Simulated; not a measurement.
## The AlN/GaN superlattice along [001]: levels across the interface

Wanted: how the levels line up in the AlN/GaN superlattice along [001].

Method: DFT, LDA, plane-wave PAW, scalar-relativistic; PAW set soft_1.

## Step 1: Starting point

The cell holds 16 atoms: 4 Al, 8 N and 4 Ga. Its edges and angles: a = 3.089 Å, b = 3.089 Å, c = 18.056 Å, α = 90.0°, β = 90.0°, γ = 90.0°. It derives from AlN and GaN. How the cell was made: superlattice; lower half AlN; upper half GaN; 8 atomic planes a side; in-plane lattice 4.368 Å as the cubic edge; in-plane lattice (Å): 4.368. The structure's axis is c.

As a file:

```xyz
16
Lattice="3.0886 0.0000 0.0000 0.0000 3.0886 0.0000 0.0000 0.0000 18.0558" Properties=species:S:1:pos:R:3 pbc="T T T"
Al    0.0000    0.0000    0.0000
N     1.5443    0.0000    1.0920
Al    1.5443    1.5443    2.1840
N     0.0000    1.5443    3.2760
Al    0.0000    0.0000    4.3680
N     1.5443    0.0000    5.4600
Al    1.5443    1.5443    6.5520
N     0.0000    1.5443    7.6440
Ga    0.0000    0.0000    8.7360
N     1.5443    0.0000    9.9010
Ga    1.5443    1.5443   11.0659
N     0.0000    1.5443   12.2309
Ga    0.0000    0.0000   13.3959
N     1.5443    0.0000   14.5609
Ga    1.5443    1.5443   15.7258
N     0.0000    1.5443   16.8908
```

## Step 2: Relaxation

Atoms near a foreign or missing neighbour move off the ideal sites, so they are relaxed first.

Contents of input.yaml:

```yaml
crystal:
  lattice:
    - [3.0886333121, 0.0, 0.0]
    - [0.0, 3.0886333121, 0.0]
    - [0.0, 0.0, 18.0558076792]
  atoms:
    - { symbol: Al, position: [0.0, 0.0, 0.0] }
    - { symbol: "N", position: [0.5, 0.0, 0.0604789771] }
    - { symbol: Al, position: [0.5, 0.5, 0.1209579543] }
    - { symbol: "N", position: [0.0, 0.5, 0.1814369314] }
    - { symbol: Al, position: [0.0, 0.0, 0.2419159085] }
    - { symbol: "N", position: [0.5, 0.0, 0.3023948857] }
    - { symbol: Al, position: [0.5, 0.5, 0.3628738628] }
    - { symbol: "N", position: [0.0, 0.5, 0.42335284] }
    - { symbol: Ga, position: [0.0, 0.0, 0.4838318171] }
    - { symbol: "N", position: [0.5, 0.0, 0.54835284] }
    - { symbol: Ga, position: [0.5, 0.5, 0.6128738628] }
    - { symbol: "N", position: [0.0, 0.5, 0.6773948857] }
    - { symbol: Ga, position: [0.0, 0.0, 0.7419159085] }
    - { symbol: "N", position: [0.5, 0.0, 0.8064369314] }
    - { symbol: Ga, position: [0.5, 0.5, 0.8709579543] }
    - { symbol: "N", position: [0.0, 0.5, 0.9354789771] }
kpoints:
  mp_grid: { grid: [8, 8, 2] }
scf:
  occupations: { method: fermi_dirac, width: 0.02 }
  n_extra_bands: 16
hamiltonian:
  xc: lda
  pseudopotentials: { kind: paw, paw: { folder: soft_1 }, xc_functional: pbe }
output:
  forces: true
relax:
  f_tol: 0.03
  max_steps: 40
  cell: { fix: [a, b, angles] }
```

The run is started by

```bash
$ dft run input.yaml --threads 4 --pin off --max-ram 11264MiB --backend cpu --events-out ev --progress --plain --runs-dir out
```

Numbers of over 12 decimals in the logs are rounded to 6 here.

What it wrote:

```text
scf.n_extra_bands = 16 over 52 filled bands (N_el = 104.0): the run solves 68 bands
Engine: dft, x86_64-unknown-linux-gnu
Pseudopotentials: kind: paw
Pseudopotential: Al, paw, valence charge 3, recommended cutoff 420 eV (normal), soft_1/Al.paw
Pseudopotential: N, paw, valence charge 5, recommended cutoff 420 eV (normal), soft_1/N.paw
Pseudopotential: Ga, paw, valence charge 13, recommended cutoff 420 eV (normal), soft_1/Ga.paw
Functional definition: SPW92
  exchange = slater_x
  correlation = pw_c
Crystal: 16 atoms, lattice volume = 172.246 Å³
Basis set: ecut = 420 eV, 3405 PW (Γ)
Bands: 68, of which v1, the nominal top of the filled ones, is band 52 counted from 1 (51 counted from 0)
Symmetry: 4 space group operations
Space group: Pmm2 (ITA 25), of the structure as read, at distance tolerance 5.6e-5 Å
k-points: 50 of 128
Non-local potential: Al, projectors of the file, l = 0: 2, l = 1: 2, l = 2: 1
Non-local potential: N, projectors of the file, l = 0: 2, l = 1: 2, l = 2: 1
Non-local potential: Ga, projectors of the file, l = 0: 2, l = 1: 2, l = 2: 3, l = 3: 1
PAW form: soft (Blöchl's): semilocal exchange-correlation on the pseudo side does not see the compensation charge
PAW frozen core: Al, regenerated for the run's functional, and the local potential with it (the file was generated under x = pbe(κ = 0.804, μ = 0.219515), c = pbe(β = 0.066725))
PAW frozen core: N, regenerated for the run's functional, and the local potential with it (the file was generated under x = pbe(κ = 0.804, μ = 0.219515), c = pbe(β = 0.066725))
PAW frozen core: Ga, regenerated for the run's functional, and the local potential with it (the file was generated under x = pbe(κ = 0.804, μ = 0.219515), c = pbe(β = 0.066725))
PAW one-centre angular grid: Al, 110 points (default); XC on 64 Gauss nodes
PAW one-centre angular grid: N, 110 points (default); XC on 64 Gauss nodes
PAW one-centre angular grid: Ga, 590 points (default); XC on 64 Gauss nodes
Initial density: superposition of atomic densities (chi_scale 0.1, normalization cell, long waves of neutral atoms (reshape's long-wave potential 3.91 eV rms, cloud 1.93 Å wide))
Initial wavefunctions: pseudopotential atomic-orbital guess
Functional: x = slater, c = lda
SCF iter   1: F=—  HF=-19895.569832 eV  |F-HF|=—  |Δ(HF+E_count)|=         —  Δρ=1.21e-1  dr2=2.53e1  ethr=3.10e-3  ⟨swp⟩=6.4  Hψ=12939  notcnv=0  defer=85
preconditioner: auto → Resta (q_TF=auto, 2.508 Å⁻¹)  ε∞=4.1  [insulator: Δε(μ)=3.189 eV  Ē_g=16.412 eV  σ=0.020 eV  W_gap=1.00  n_scr=50 (ndim 8)  ℏωp=28.9 eV  f_vac=0.000  D(μ)=0.00/eV (n_scr^D=0)  ε∞_Penn≈4.1]
SCF iter   2: F=—  HF=-19888.877917 eV  |F-HF|=—  |Δ(HF+E_count)|=    6.69e0  Δρ=5.06e-2  dr2=4.28e0  ethr=3.10e-3  ⟨swp⟩=2.7  Hψ=7070  notcnv=0  defer=439
SCF iter   3: F=—  HF=-19887.471845 eV  |F-HF|=—  |Δ(HF+E_count)|=    1.41e0  Δρ=1.41e-2  dr2=2.63e-1  ethr=3.10e-3  ⟨swp⟩=2.0  Hψ=4613  notcnv=0  defer=439
SCF iter   4: F=—  HF=-19887.408951 eV  |F-HF|=—  |Δ(HF+E_count)|=   6.29e-2  Δρ=5.40e-3  dr2=3.54e-2  ethr=2.52e-4  ⟨swp⟩=2.1  Hψ=6855  notcnv=0  defer=439
SCF iter   5: F=—  HF=-19887.386459 eV  |F-HF|=—  |Δ(HF+E_count)|=   2.25e-2  Δρ=1.53e-3  dr2=5.82e-3  ethr=3.41e-5  ⟨swp⟩=2.5  Hψ=5927  notcnv=0  defer=439
SCF iter   6: F=—  HF=-19887.386313 eV  |F-HF|=—  |Δ(HF+E_count)|=   1.46e-4  Δρ=4.55e-4  dr2=6.75e-4  ethr=5.59e-6  ⟨swp⟩=3.0  Hψ=5704  notcnv=0  defer=439
SCF iter   7: F=—  HF=-19887.386183 eV  |F-HF|=—  |Δ(HF+E_count)|=   1.30e-4  Δρ=1.22e-4  dr2=1.26e-4  ethr=6.49e-7  ⟨swp⟩=2.6  Hψ=5291  notcnv=0  defer=439
SCF iter   8: F=—  HF=-19887.386171 eV  |F-HF|=—  |Δ(HF+E_count)|=   1.19e-5  Δρ=9.01e-5  dr2=1.43e-5  ethr=1.21e-7  ⟨swp⟩=2.0  Hψ=5412  notcnv=0  defer=439
SCF iter   9: F=—  HF=-19887.386133 eV  |F-HF|=—  |Δ(HF+E_count)|=   3.81e-5  Δρ=2.60e-5  dr2=1.80e-6  ethr=1.37e-8  ⟨swp⟩=2.0  Hψ=5836  notcnv=0  defer=439
SCF iter  10: F=—  HF=-19887.386133 eV  |F-HF|=—  |Δ(HF+E_count)|=   2.20e-7  Δρ=9.24e-6  dr2=1.49e-7  ethr=1.73e-9  ⟨swp⟩=2.0  Hψ=5484  notcnv=0  defer=439
SCF iter  11: F=-19887.386133 eV  HF=-19887.386133 eV  |F-HF|=2.46e-9  |Δ(HF+E_count)|=   1.34e-7  Δρ=2.11e-6  dr2=8.57e-9  ethr=9.62e-11  ⟨swp⟩=4.0  Hψ=10562  notcnv=0
SCF 1 converged in 11 iterations: F = -19887.386133 eV  dr2 = 8.57e-9
  greatest PAW one-centre occupation: 0.996 electrons in one spin orbital (limit 2), on the Ga atom at site 8 (counted from 0), in its partial waves of l = 2
relax step   1: F+E_penalty+E_count = -19887.38613292 eV  Δ(F+E_penalty+E_count) = +0.000e0 eV  max|allowed force component| = 1.220e0 eV/Å  Δτ_max = 0.0000 Å  P = -2.338 GPa  Ω = 172.246 Å³  fix = [a, b, alpha, beta, gamma]  reactions: a -0.777, b -0.347 GPa  (11 SCF iters, dr2 threshold 1.00e-7 eV, accepted)
Crystal: 16 atoms, lattice volume = 170.239 Å³
Basis set: ecut = 420 eV, 3323 PW (Γ)
Initial density: handed on by an earlier stage of this run
Initial wavefunctions: those handed on with the density
iter 1 solved again at ethr=4.49e-5 eV; its pass at ethr=3.10e-3 eV (dr2=4.67e-2 eV) is discarded
SCF iter   1: F=—  HF=-19887.530432 eV  |F-HF|=—  |Δ(HF+E_count)|=         —  Δρ=6.99e-3  dr2=4.76e-2  ethr=4.49e-5  ⟨swp⟩=4.1  Hψ=14930  notcnv=0  defer=1
preconditioner: auto → Resta (q_TF=auto, 2.513 Å⁻¹)  ε∞=4.4  [insulator: Δε(μ)=2.613 eV  Ē_g=15.726 eV  σ=0.020 eV  W_gap=1.00  n_scr=50 (ndim 8)  ℏωp=29.0 eV  f_vac=0.000  D(μ)=0.00/eV (n_scr^D=0)  ε∞_Penn≈4.4]
SCF iter   2: F=—  HF=-19887.518523 eV  |F-HF|=—  |Δ(HF+E_count)|=   1.19e-2  Δρ=3.30e-3  dr2=1.06e-2  ethr=4.49e-5  ⟨swp⟩=3.1  Hψ=6004  notcnv=0
SCF iter   3: F=—  HF=-19887.515883 eV  |F-HF|=—  |Δ(HF+E_count)|=   2.64e-3  Δρ=4.58e-4  dr2=3.80e-4  ethr=1.01e-5  ⟨swp⟩=2.8  Hψ=6652  notcnv=0
SCF iter   4: F=—  HF=-19887.515831 eV  |F-HF|=—  |Δ(HF+E_count)|=   5.20e-5  Δρ=2.39e-4  dr2=1.16e-4  ethr=3.66e-7  ⟨swp⟩=2.0  Hψ=5866  notcnv=0  defer=1
SCF iter   5: F=—  HF=-19887.515777 eV  |F-HF|=—  |Δ(HF+E_count)|=   5.36e-5  Δρ=7.07e-5  dr2=3.13e-5  ethr=1.12e-7  ⟨swp⟩=2.0  Hψ=5307  notcnv=0  defer=1
SCF iter   6: F=—  HF=-19887.515770 eV  |F-HF|=—  |Δ(HF+E_count)|=   6.77e-6  Δρ=2.13e-5  dr2=5.64e-6  ethr=3.01e-8  ⟨swp⟩=2.2  Hψ=4588  notcnv=0  defer=1
SCF iter   7: F=-19887.515769 eV  HF=-19887.515769 eV  |F-HF|=3.05e-7  |Δ(HF+E_count)|=   1.01e-6  Δρ=8.91e-6  dr2=3.17e-7  ethr=1.54e-9  ⟨swp⟩=4.0  Hψ=10343  notcnv=0
SCF 2 converged in 7 iterations: F = -19887.515769 eV  dr2 = 3.17e-7
[...]
SCF iter   7: F=-19887.542359 eV  HF=-19887.542360 eV  |F-HF|=9.34e-8  |Δ(HF+E_count)|=   4.68e-7  Δρ=5.58e-6  dr2=1.07e-7  ethr=1.54e-9  ⟨swp⟩=4.0  Hψ=9603  notcnv=0
SCF 3 converged in 7 iterations: F = -19887.542359 eV  dr2 = 1.07e-7
relax step   3: F+E_penalty+E_count = -19887.54235946 eV  Δ(F+E_penalty+E_count) = -2.659e-2 eV  max|allowed force component| = 1.396e-2 eV/Å  Δτ_max = 0.0179 Å  P = +1.491 GPa  Ω = 169.063 Å³  energy of the carried Pulay correction = +7.542e-3 eV  fix = [a, b, alpha, beta, gamma]  reactions: a +2.230, b +2.238 GPa  (7 SCF iters, dr2 threshold 1.60e-6 eV, accepted)
[...]
relax step   4: F+E_penalty+E_count = -19887.53597905 eV  Δ(F+E_penalty+E_count) = +6.380e-3 eV  max|allowed force component| = 1.430e-2 eV/Å  Δτ_max = 0.0000 Å  P = +1.426 GPa  Ω = 169.063 Å³  fix = [a, b, alpha, beta, gamma]  reactions: a +2.188, b +2.196 GPa  stress off target by 1.07e-1 GPa on what of the cell is left free  SCF on the basis re-selected at this cell (its energy is not comparable with the rows above)  (7 SCF iters)
[...]
relax step   5: F+E_penalty+E_count = -19887.53615026 eV  Δ(F+E_penalty+E_count) = -1.712e-4 eV  max|allowed force component| = 6.227e-4 eV/Å  Δτ_max = 0.0008 Å  P = +1.500 GPa  Ω = 169.005 Å³  energy of the carried Pulay correction = +1.384e-4 eV  fix = [a, b, alpha, beta, gamma]  reactions: a +2.249, b +2.252 GPa  (6 SCF iters, dr2 threshold 2.86e-8 eV, accepted)
iter 1 solved again at ethr=3.87e-8 eV; its pass at ethr=3.10e-3 eV (dr2=4.03e-5 eV) is discarded
SCF iter   1: F=—  HF=-19887.535966 eV  |F-HF|=—  |Δ(HF+E_count)|=         —  Δρ=2.91e-6  dr2=4.86e-9  ethr=3.87e-8  ⟨swp⟩=4.9  Hψ=24281  notcnv=0  defer=1
eigensolver tolerance schedule: the retry pair's looser diagonalisation over-reported the residual by 8276.46 of it (diagonalisation noise at 0.12 of the residual, at the tolerance the schedule requests for it); recorded, not acted on — ethr = c·dr2/N_el stays at c = 1.0e-1
SCF iter   2: F=—  HF=-19887.535993 eV  |F-HF|=—  |Δ(HF+E_count)|=   2.69e-5  Δρ=1.55e-6  dr2=2.13e-9  ethr=4.68e-12  ⟨swp⟩=2.0  Hψ=5986  notcnv=0
SCF iter   3: F=—  HF=-19887.535993 eV  |F-HF|=—  |Δ(HF+E_count)|=  3.09e-10  Δρ=2.67e-7  dr2=4.33e-10  ethr=2.05e-12  ⟨swp⟩=2.7  Hψ=5945  notcnv=0
iter 4 did not close the SCF: its close was put off for the readings that it lacked (scf_convergence_deferred on its scf_iter line)
SCF iter   4: F=-19887.535993 eV  HF=-19887.535993 eV  |F-HF|=1.31e-10  |Δ(HF+E_count)|=  1.42e-10  Δρ=1.46e-7  dr2=1.48e-10  ethr=1.00e-12  ⟨swp⟩=2.0  Hψ=4226  notcnv=0
iter 5 did not close the SCF: its close was put off for the readings that it lacked (scf_convergence_deferred on its scf_iter line)
SCF iter   5: F=-19887.535993 eV  HF=-19887.535993 eV  |F-HF|=2.55e-11  |Δ(HF+E_count)|=  1.82e-11  Δρ=8.55e-8  dr2=1.77e-11  ethr=1.00e-12  ⟨swp⟩=1.0  Hψ=3400  notcnv=0
iter 6 did not close the SCF: its close was put off for the readings that it lacked (scf_convergence_deferred on its scf_iter line)
SCF iter   6: F=-19887.535993 eV  HF=-19887.535993 eV  |F-HF|=1.46e-11  |Δ(HF+E_count)|=  3.64e-12  Δρ=1.12e-8  dr2=1.76e-13  ethr=1.00e-12  ⟨swp⟩=1.0  Hψ=3400  notcnv=0
iter 7 did not close the SCF: its close was put off for the readings that it lacked (scf_convergence_deferred on its scf_iter line)
SCF iter   7: F=-19887.535993 eV  HF=-19887.535993 eV  |F-HF|=3.64e-12  |Δ(HF+E_count)|=  3.64e-12  Δρ=3.69e-9  dr2=1.40e-14  ethr=1.00e-12  ⟨swp⟩=1.0  Hψ=3400  notcnv=0
SCF iter   8: F=-19887.535993 eV  HF=-19887.535993 eV  |F-HF|=1.46e-11  |Δ(HF+E_count)|=  3.64e-12  Δρ=2.46e-9  dr2=5.76e-15  ethr=1.00e-12  ⟨swp⟩=1.0  Hψ=7000  notcnv=0
SCF 6 converged in 8 iterations: F = -19887.535993 eV  dr2 = 5.76e-15
relax step   6: F+E_penalty+E_count = -19887.53599279 eV  Δ(F+E_penalty+E_count) = +1.575e-4 eV  max|allowed force component| = 6.451e-4 eV/Å  Δτ_max = 0.0000 Å  P = +1.500 GPa  Ω = 169.005 Å³  fix = [a, b, alpha, beta, gamma]  reactions: a +2.249, b +2.252 GPa  stress off target by 1.87e-3 GPa on what of the cell is left free  SCF on the basis re-selected at this cell (its energy is not comparable with the rows above)  (8 SCF iters)
basis re-selected at this cell: Δ(F+E_penalty+E_count) = +1.575e-4 eV, ΔP = -0.001 GPa vs the last step (what re-selecting the basis moved, of the pressure what is left beyond the Pulay correction that the steps carried, after the strain that the cell walked since its last selection, with what the two solves' SCF thresholds leave and, on support functions, any second-order correction that the steps lacked; it is no m [...]
SCF converged after 8 iterations
Free energy (F): -19887.535993 eV
Harris-Foulkes:  -19887.535993 eV  (|F-HF|=1.46e-11)
Internal energy: -19887.535993 eV  (E = F + TS)
E sigma→0 (E₀):  -19887.535993 eV
Fermi energy:    10.124711 eV
--- Per-component energies (eV) ---
  E_band       = 10.269942
  E_kinetic    = 1596.668161
  E_local      = -16605.097127  (includes V_loc(G=0)·N_el)
  E_nonlocal   = -19.780762
  E_hartree    = 8927.515056
  E_xc         = -880.737788
  E_vxc        = -954.171426  (∫ρ·V_xc dr)
  E_paw        = -10416.335047  (= ΣΔE_a)
  E_vpaw       = -1862.384453  (= ΣTr[D̂ρ^β])
  E_aug_tail   = 0.005435  (compensation charges beyond the density's cutoff)
  E_ewald      = -2497.551065
  E_core_change = 7.777144  (= ΣΔE_core)
  E_smearing   = -0.000000  (= −TS)
  E_closure    = -0.000000  (closes the sum)
  Σ components = -19887.535993   (vs F -19887.535993, Δ=0.00e0)
--- Forces (eV/Å), atoms counted from 1 ---
  atom   1  Al     0.00000000     0.00000000     0.00026995
  atom   2  N      0.00000000     0.00000000    -0.00064512
  atom   3  Al     0.00000000     0.00000000     0.00054335
  atom   4  N      0.00000000     0.00000000    -0.00041204
  atom   5  Al     0.00000000     0.00000000     0.00014349
  atom   6  N      0.00000000     0.00000000    -0.00010901
  atom   7  Al     0.00000000     0.00000000     0.00015011
  atom   8  N      0.00000000     0.00000000    -0.00038098
  atom   9  Ga     0.00000000     0.00000000     0.00036058
  atom  10  N      0.00000000     0.00000000    -0.00033949
  atom  11  Ga     0.00000000     0.00000000     0.00030648
  atom  12  N      0.00000000     0.00000000    -0.00016634
  atom  13  Ga     0.00000000     0.00000000     0.00029574
  atom  14  N      0.00000000     0.00000000    -0.00014158
  atom  15  Ga     0.00000000     0.00000000     0.00020874
  atom  16  N      0.00000000     0.00000000    -0.00008424
  max |Σ_I F_I| component: 3.74e-7 eV/Å
--- Stress (GPa, compression-positive) ---
        2.248772       0.000000       0.000000
        0.000000       2.251690       0.000000
        0.000000       0.000000      -0.001874
  P = ⅓ Tr σ = 1.4995 GPa (14.995 kbar)
--- Relaxed structure (4 steps of the walk, 4 accepted, 2 SCFs on fresh bases) ---
  F+E_penalty+E_count = -19887.53599279 eV   max|allowed force component| = 6.451e-4 eV/Å   (the final SCF, on the basis selected at the relaxed cell)
  cell:  # Å, volume = 169.0046 Å³
    - [3.0886333121, 0.0, 0.0]
    - [0.0, 3.0886333121, 0.0]
    - [0.0, 0.0, 17.716005]
  atoms:
    - { symbol: Al, position: [0.0, 0.0, -0.00306381] }
    - { symbol: N, position: [0.5, 0.0, 0.057686] }
    - { symbol: Al, position: [0.5, 0.5, 0.118551] }
    - { symbol: N, position: [0.0, 0.5, 0.179418] }
    - { symbol: Al, position: [0.0, 0.0, 0.240281] }
    - { symbol: N, position: [0.5, 0.0, 0.301149] }
    - { symbol: Al, position: [0.5, 0.5, 0.361896] }
    - { symbol: N, position: [0.0, 0.5, 0.422037] }
    - { symbol: Ga, position: [0.0, 0.0, 0.486785] }
    - { symbol: N, position: [0.5, 0.0, 0.551069] }
    - { symbol: Ga, position: [0.5, 0.5, 0.615232] }
    - { symbol: N, position: [0.0, 0.5, 0.679415] }
    - { symbol: Ga, position: [0.0, 0.0, 0.743596] }
    - { symbol: N, position: [0.5, 0.0, 0.807762] }
    - { symbol: Ga, position: [0.5, 0.5, 0.872044] }
    - { symbol: N, position: [0.0, 0.5, 0.936796] }
```

It took 50 s on 4 threads of Intel Xeon Platinum 8375C at 2.90GHz (Ice Lake), shared host; peak memory 0.83 GiB.

Step by step:

```csv
step,energy less that of the first step (eV),largest force component (eV/Å),pressure (GPa),volume (Å³)
1,0.0000,1.2203,-2.34,172.25
2,-0.1296,0.5230,0.02,170.24
3,-0.1562,0.0140,1.49,169.06
4*,-0.1498,0.0143,1.43,169.06
5,-0.1500,0.0006,1.50,169.00
6*,-0.1499,0.0006,1.50,169.00
```

Relaxation steps marked * repeat the geometry before them on a plane-wave basis chosen anew for their cell, so energy and pressure can jump there.

The run keeps the 4 symmetry operations that it works with, so distortions that break them were not tested.

```
     cell as run  before   after  change
           a (Å)   3.089   3.089  +0.0 %
           b (Å)   3.089   3.089  +0.0 %
           c (Å)  18.056  17.716  -1.9 %
volume (Å³/atom)   10.77   10.56  -1.9 %
```

The atoms that moved most (Å, as changes of fractional coordinates times the final cell):

```csv
atom,dx,dy,dz,length
Al1,0.000,0.000,-0.054,0.054
Ga9,0.000,0.000,0.052,0.052
N2,0.000,0.000,-0.049,0.049
N10,0.000,0.000,0.048,0.048
Al3,0.000,0.000,-0.043,0.043
Ga11,0.000,0.000,0.042,0.042
N12,0.000,0.000,0.036,0.036
N4,0.000,0.000,-0.036,0.036
```

This step gave:

| Property | Result |
| --- | --- |
| free energy | -19887.5360 eV |
| Fermi energy | 10.12 eV |
| gap by band count | 2.695 eV |
| symmetry operations | 4 |
| pressure | 1.500 GPa |

The relaxation ends with a largest force component of 6.4e-4 eV/Å.

(Continued in part 2 of 3.)

[Logs are printed without paths, hosts, clocks, repeated set-up lines and the standing remarks that a program may print on its own settings, such as how far it seeks lower states.]

[Hosts, paths, dates, database ids (printed as entryN), source tags and the programs' standing remarks are cut or masked in the printed files.]

[Maps of the electrostatic potential energy from the program leave out the sawtooth potential of an applied field or a dipole correction, so their vacuum need not be flat; work functions include it.]
